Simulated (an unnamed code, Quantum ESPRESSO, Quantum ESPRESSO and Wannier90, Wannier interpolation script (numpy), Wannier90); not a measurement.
## Fe: anomalous Hall and Nernst conductivities from Wannier functions

Aim: the intrinsic anomalous Hall and Nernst conductivities of Fe, and how far they are converged.

Program: Quantum ESPRESSO and Wannier90. Level of theory: PBEsol, plane waves, spinors with spin–orbit coupling; Wannier interpolation. Results are calculated unless marked as measured.

**What experiment says.** Anomalous Hall conductivity: 1032 S/cm (counted along the magnetisation); bulk iron, as quoted in X. Wang, D. Vanderbilt, J. R. Yates and I. Souza, arXiv:0708.0858 (2007), Table II.

Most raw output is cut from this account.

## (1) Set-up

The structure is cubic, space group Im-3m (No. 229). Conventional cell: a = 2.840 Å, b = 2.840 Å, c = 2.840 Å, α = 90.00°, β = 90.00°, γ = 90.00°. Nearest to Fe lie 8 Fe at 2.46 Å.

As a file:

```cif
data_structure
_symmetry_space_group_name_H-M 'Im-3m'
_symmetry_Int_Tables_number 229
_cell_length_a 2.8403
_cell_length_b 2.8403
_cell_length_c 2.8403
_cell_angle_alpha 90.000
_cell_angle_beta 90.000
_cell_angle_gamma 90.000
_cell_volume 22.91
loop_
_atom_site_label
_atom_site_type_symbol
_atom_site_symmetry_multiplicity
_atom_site_Wyckoff_symbol
_atom_site_fract_x
_atom_site_fract_y
_atom_site_fract_z
_atom_site_occupancy
Fe1 Fe 2 a 0.00000 0.00000 0.00000 1
```

The cell is taken from the Crystallography Open Database. 

## (2) Self-consistent run

Anomalous and spin Hall currents need spin–orbit coupling here, so the states are spinors from the start. The run fixes the density and the energy scale for the windows of the Wannier step. With the coupling on, the direction of the moments lowers the symmetry and decides which components may be finite.

Starting order: parallel moments, majority spin along (0.00, 0.00, 1.00).

scf.in

```
&control
  calculation = 'scf', prefix = 'w', outdir = './tmp', pseudo_dir = './pseudo'
/
&system
  ibrav = 0, nat = 1, ntyp = 1
  ecutwfc = 77
  occupations = 'smearing', smearing = 'fd', degauss = 0.003675
  nbnd = 29
  noncolin = .true., lspinorb = .true.
  starting_magnetization(1) = 0.262, angle1(1) = 0.0000, angle2(1) = 0.0000
/
&electrons
  conv_thr = 1e-09, mixing_beta = 0.4, mixing_mode = 'plain', electron_maxstep = 100
/
CELL_PARAMETERS angstrom
 -1.42016333 1.42016333 1.42016333
 1.42016333 -1.42016333 1.42016333
 1.42016333 1.42016333 -1.42016333
ATOMIC_SPECIES
 Fe 1.0 Fe.upf
ATOMIC_POSITIONS crystal
 Fe 0.00000000 0.00000000 0.00000000
K_POINTS automatic
 10 10 10 0 0 0
```

On the command line:

```console
> OMP_NUM_THREADS=1 mpirun -n 4 pw.x -nk 4 -in scf.in > scf.out
```

It took 40 s on 4 MPI ranks of Arm Neoverse N1, shared host.

This step gave:

```
Fermi energy           : 18.20 eV
magnetization          : 0, 0, 2.15 μB
absolute magnetization : 2.28 μB
```

Spin moment in the sphere by atom:

```
atom  x (μB)  y (μB)  z (μB)  size
 Fe1    0.00    0.00    2.21  2.21
```

The run ends ferromagnetic, in the typed pattern.

## (3) Reference path

A path that lies mostly off the mesh serves as the test of the interpolation.

bands.in

```
&control
  calculation = 'bands', prefix = 'w', outdir = './tmp', pseudo_dir = './pseudo', verbosity = 'low'
/
&system
  ibrav = 0, nat = 1, ntyp = 1
  ecutwfc = 77
  occupations = 'smearing', smearing = 'fd', degauss = 0.003675
  nbnd = 29
  noncolin = .true., lspinorb = .true.
  starting_magnetization(1) = 0.262, angle1(1) = 0.0000, angle2(1) = 0.0000
/
&electrons
  conv_thr = 1e-09, mixing_beta = 0.4, mixing_mode = 'plain', electron_maxstep = 100, diago_full_acc = .true.
/
CELL_PARAMETERS angstrom
 -1.42016333 1.42016333 1.42016333
 1.42016333 -1.42016333 1.42016333
 1.42016333 1.42016333 -1.42016333
ATOMIC_SPECIES
 Fe 1.0 Fe.upf
ATOMIC_POSITIONS crystal
 Fe 0.00000000 0.00000000 0.00000000
K_POINTS crystal_b
6
 0.00000000 0.00000000 0.00000000 10
 0.50000000 -0.50000000 0.50000000 10
 0.00000000 -0.00000000 0.50000000 10
 0.00000000 0.00000000 0.00000000 10
 0.25000000 0.25000000 0.25000000 10
 0.50000000 -0.50000000 0.50000000 10
```

On the command line:

```console
> OMP_NUM_THREADS=1 mpirun -n 4 pw.x -nk 4 -in bands.in > bands.out
```

Wall time 12 s (4 MPI ranks).

## (4) States on the Wannier mesh

This interface needs every point of a uniform mesh, without symmetry, and many empty states for the outer window.

nscf.in

```
&control
  calculation = 'nscf', prefix = 'w', outdir = './tmp', pseudo_dir = './pseudo', verbosity = 'low'
/
&system
  ibrav = 0, nat = 1, ntyp = 1
  ecutwfc = 77
  occupations = 'smearing', smearing = 'fd', degauss = 0.003675
  nbnd = 46
  noncolin = .true., lspinorb = .true.
  starting_magnetization(1) = 0.262, angle1(1) = 0.0000, angle2(1) = 0.0000
  nosym = .true., noinv = .true.
/
&electrons
  conv_thr = 1e-09, mixing_beta = 0.4, mixing_mode = 'plain', electron_maxstep = 100, diago_full_acc = .true.
/
CELL_PARAMETERS angstrom
 -1.42016333 1.42016333 1.42016333
 1.42016333 -1.42016333 1.42016333
 1.42016333 1.42016333 -1.42016333
ATOMIC_SPECIES
 Fe 1.0 Fe.upf
ATOMIC_POSITIONS crystal
 Fe 0.00000000 0.00000000 0.00000000
K_POINTS crystal
343
 0.0000000000 0.0000000000 0.0000000000 0.00291545
 0.0000000000 0.0000000000 0.1428571429 0.00291545
 0.0000000000 0.0000000000 0.2857142857 0.00291545
 ... (the rest of the uniform mesh)
```

On the command line:

```console
> OMP_NUM_THREADS=1 mpirun -n 4 pw.x -nk 4 -in nscf.in > nscf.out
```

Wall time 2 min (4 MPI ranks).

## (5) Overlaps, projections and spin matrices

Overlaps between neighbouring points give spreads and the position operator; the spin matrices serve the spin current.

pw2wan.in

```
&inputpp
  outdir = './tmp', prefix = 'w', seedname = 'w'
  write_mmn = .true., write_amn = .true., write_spn = .true., spn_formatted = .true., write_uHu = .true.
/
```

On the command line:

```console
> OMP_NUM_THREADS=1 mpirun -n 4 pw2wannier90.x -in pw2wan.in > pw2wannier90.out
```

Wall time 2.2 min (4 MPI ranks); 8.9 min of CPU time.

## (6) Wannier90

The subspace is chosen for smoothness across the zone with the frozen states kept; with no localisation steps the functions are the projections of the trial orbitals on that subspace.

w.win

```
num_wann = 18
num_bands = 38
exclude_bands = 1-8
dis_win_max = 69.79
dis_froz_max = 21.2
dis_num_iter = 100
dis_conv_tol = 1e-7
dis_mix_ratio = 0.8
num_iter = 0
conv_tol = 1e-6
conv_window = 4
num_print_cycles = 50
guiding_centres = true
spinors = true
spn_formatted = true
write_u_matrices = true
begin projections
f=0.000000,0.000000,0.000000:s;p;d
end projections
begin unit_cell_cart
ang
 -1.42016333 1.42016333 1.42016333
 1.42016333 -1.42016333 1.42016333
 1.42016333 1.42016333 -1.42016333
end unit_cell_cart
begin atoms_frac
Fe 0.00000000 0.00000000 0.00000000
end atoms_frac
mp_grid = 7 7 7
begin kpoints
 0.0000000000 0.0000000000 0.0000000000
 0.0000000000 0.0000000000 0.1428571429
 0.0000000000 0.0000000000 0.2857142857
 ... (the rest of the uniform mesh)
end kpoints
```

On the command line:

```console
> OMP_NUM_THREADS=1 mpirun -n 4 wannier90.x w > wannier90.out
```

Numbers from this step:

```
gauge-invariant spread : 9.909 Å²
diagonal spread        : 9.72e-6 Å²
off-diagonal spread    : 8.171 Å²
total spread           : 18.08 Å²
```

## (7) Check of the interpolation

Before any sum the model is held against the path.

w.win

```
(the same file with)
geninterp = true
```

On the command line:

```console
> OMP_NUM_THREADS=1 postw90.x w > geninterp.out
```

Wannier model against the run's bands. The electronic bands at the labelled points (eV, zero at the Fermi level; # counts the bands kept):

```
  point     #5     #6     #7     #8     #9    #10    #11    #12
      Γ  -2.29  -1.10  -1.09  -0.33  -0.31  -0.28   1.70   1.70
halfway  -1.88  -1.15  -0.73   0.04   0.06   0.22   1.01   2.67
      H   0.08   0.11   0.15   2.38   2.42   2.46  10.71  10.76
halfway  -1.93  -1.32   0.01   0.24   0.76   2.56   5.75   6.92
      N  -1.04  -0.89   0.37   0.38   0.53   1.57   1.97   2.74
halfway  -1.27  -1.10  -1.02  -0.97  -0.64   1.05   1.37   1.79
      Γ  -2.29  -1.10  -1.09  -0.33  -0.31  -0.28   1.70   1.70
halfway  -1.28  -1.27  -1.08  -1.05   0.02   1.66   1.69   2.09
      P  -1.82  -1.82  -0.86  -0.86   2.00   2.00   9.30   9.31
halfway  -1.84  -1.39  -0.58  -0.57   1.72   1.74   8.72   8.76
      H   0.08   0.11   0.15   2.38   2.42   2.46  10.71  10.76
```

The same for DFT:

```
point     #5     #6     #7     #8     #9    #10   #11   #12
    Γ  -2.29  -1.10  -1.09  -0.33  -0.31  -0.28  1.70  1.70
    H   0.07   0.11   0.14   2.38   2.42   2.45  9.60  9.66
    N  -1.03  -0.89   0.38   0.43   0.53   1.57  1.97  2.72
    Γ  -2.29  -1.10  -1.09  -0.33  -0.31  -0.28  1.70  1.70
    P  -1.80  -1.79  -0.86  -0.86   2.02   2.02  8.50  8.53
    H   0.07   0.11   0.14   2.38   2.42   2.45  9.60  9.66
```

Numbers from this step:

```yaml
miss_along_the_path_near_the_fermi_energy_r_m_s: 0.0071 eV
miss_along_the_path_near_the_fermi_energy_largest: 0.0535 eV
```

## (8) Hall conductivity by postw90

postw90 sums the same curvature point by point at zero temperature, here on a coarse mesh as a check of size and sign.

w.win

```
(the same file with)
berry = true
berry_task = ahc
berry_kmesh = 35 35 35
berry_curv_adpt_kmesh = 5
berry_curv_adpt_kmesh_thresh = 200
fermi_energy_min = 17.1986
fermi_energy_max = 19.1986
fermi_energy_step = 0.1
```

On the command line:

```console
> OMP_NUM_THREADS=1 mpirun -n 4 postw90.x w > ahc.out
```

T = 0 K, mesh [35, 35, 35]. The anomalous Hall conductivity by shift of the Fermi energy, zero at the Fermi energy typed for the model:

```
shift of the Fermi energy (eV)  yz = zx (S/cm)  xy (S/cm)
                        -1.000            -1.8       -856
                        -0.900           -49.2       -657
                        -0.800               0        368
                        -0.700               0        254
                        -0.600             1.3      -18.7
                        -0.500               0       -227
                        -0.400             0.7       -415
                        -0.300             0.2       -592
                        -0.200               0       -498
                        -0.100             0.5       -482
                         0.000             0.5       -680
                         0.100             0.1       -457
                         0.200               0       -453
                         0.300             0.7       -712
                         0.400               0       -412
                         0.500               0       -450
                         0.600               0       -500
                         0.700               0       -332
                         0.800               0       -408
                         0.900               0       -338
                         1.000               0       -232
```

The scan is centred on the Fermi energy typed for the model. At zero temperature and on this coarse mesh it is a rough check: at zero shift it gives (0, 0, -680) S/cm, and the dense sum at 300 K, made further on, gives (0, 0, -710).

## (9) Orbital magnetisation by postw90

The orbital magnetisation comes from the same model with one more set of matrix elements.

w.win

```
(the same file with)
berry = true
berry_task = morb
berry_kmesh = 42 42 42
fermi_energy = 18.1986
```

On the command line:

```console
> OMP_NUM_THREADS=1 mpirun -n 4 postw90.x w > morb.out
```

M_orb = (0.0000, 0.0000, -0.0650) μB a cell, in postw90's sign (it counts the electron's negative charge, so orbital angular momentum parallel to the spin gives a negative number along the spin axis). The atom-centred orbital moment of the model is 0.056 μB; the modern theory also counts itinerant currents.

(Continued in part 2 of 2.)

[Logs and program files are shortened in this print: banners, set-up blocks, solver, clock and traceback lines can be left out without a mark of their own.]

[Logs are printed without paths, hosts, clocks, repeated set-up lines and the standing remarks that a program may print on its own settings, such as how far it seeks lower states.]

[Hosts, paths, dates, database ids (printed as entryN), source tags and the programs' standing remarks are cut or masked in the printed files.]

[Where a cell is said to come from a database of computed structures, the database is the Materials Project.]

[Lattice constants of own cells that a recipe calls measured were typed without a cited source.]

[This study's Quantum ESPRESSO runs used version 7.5.]
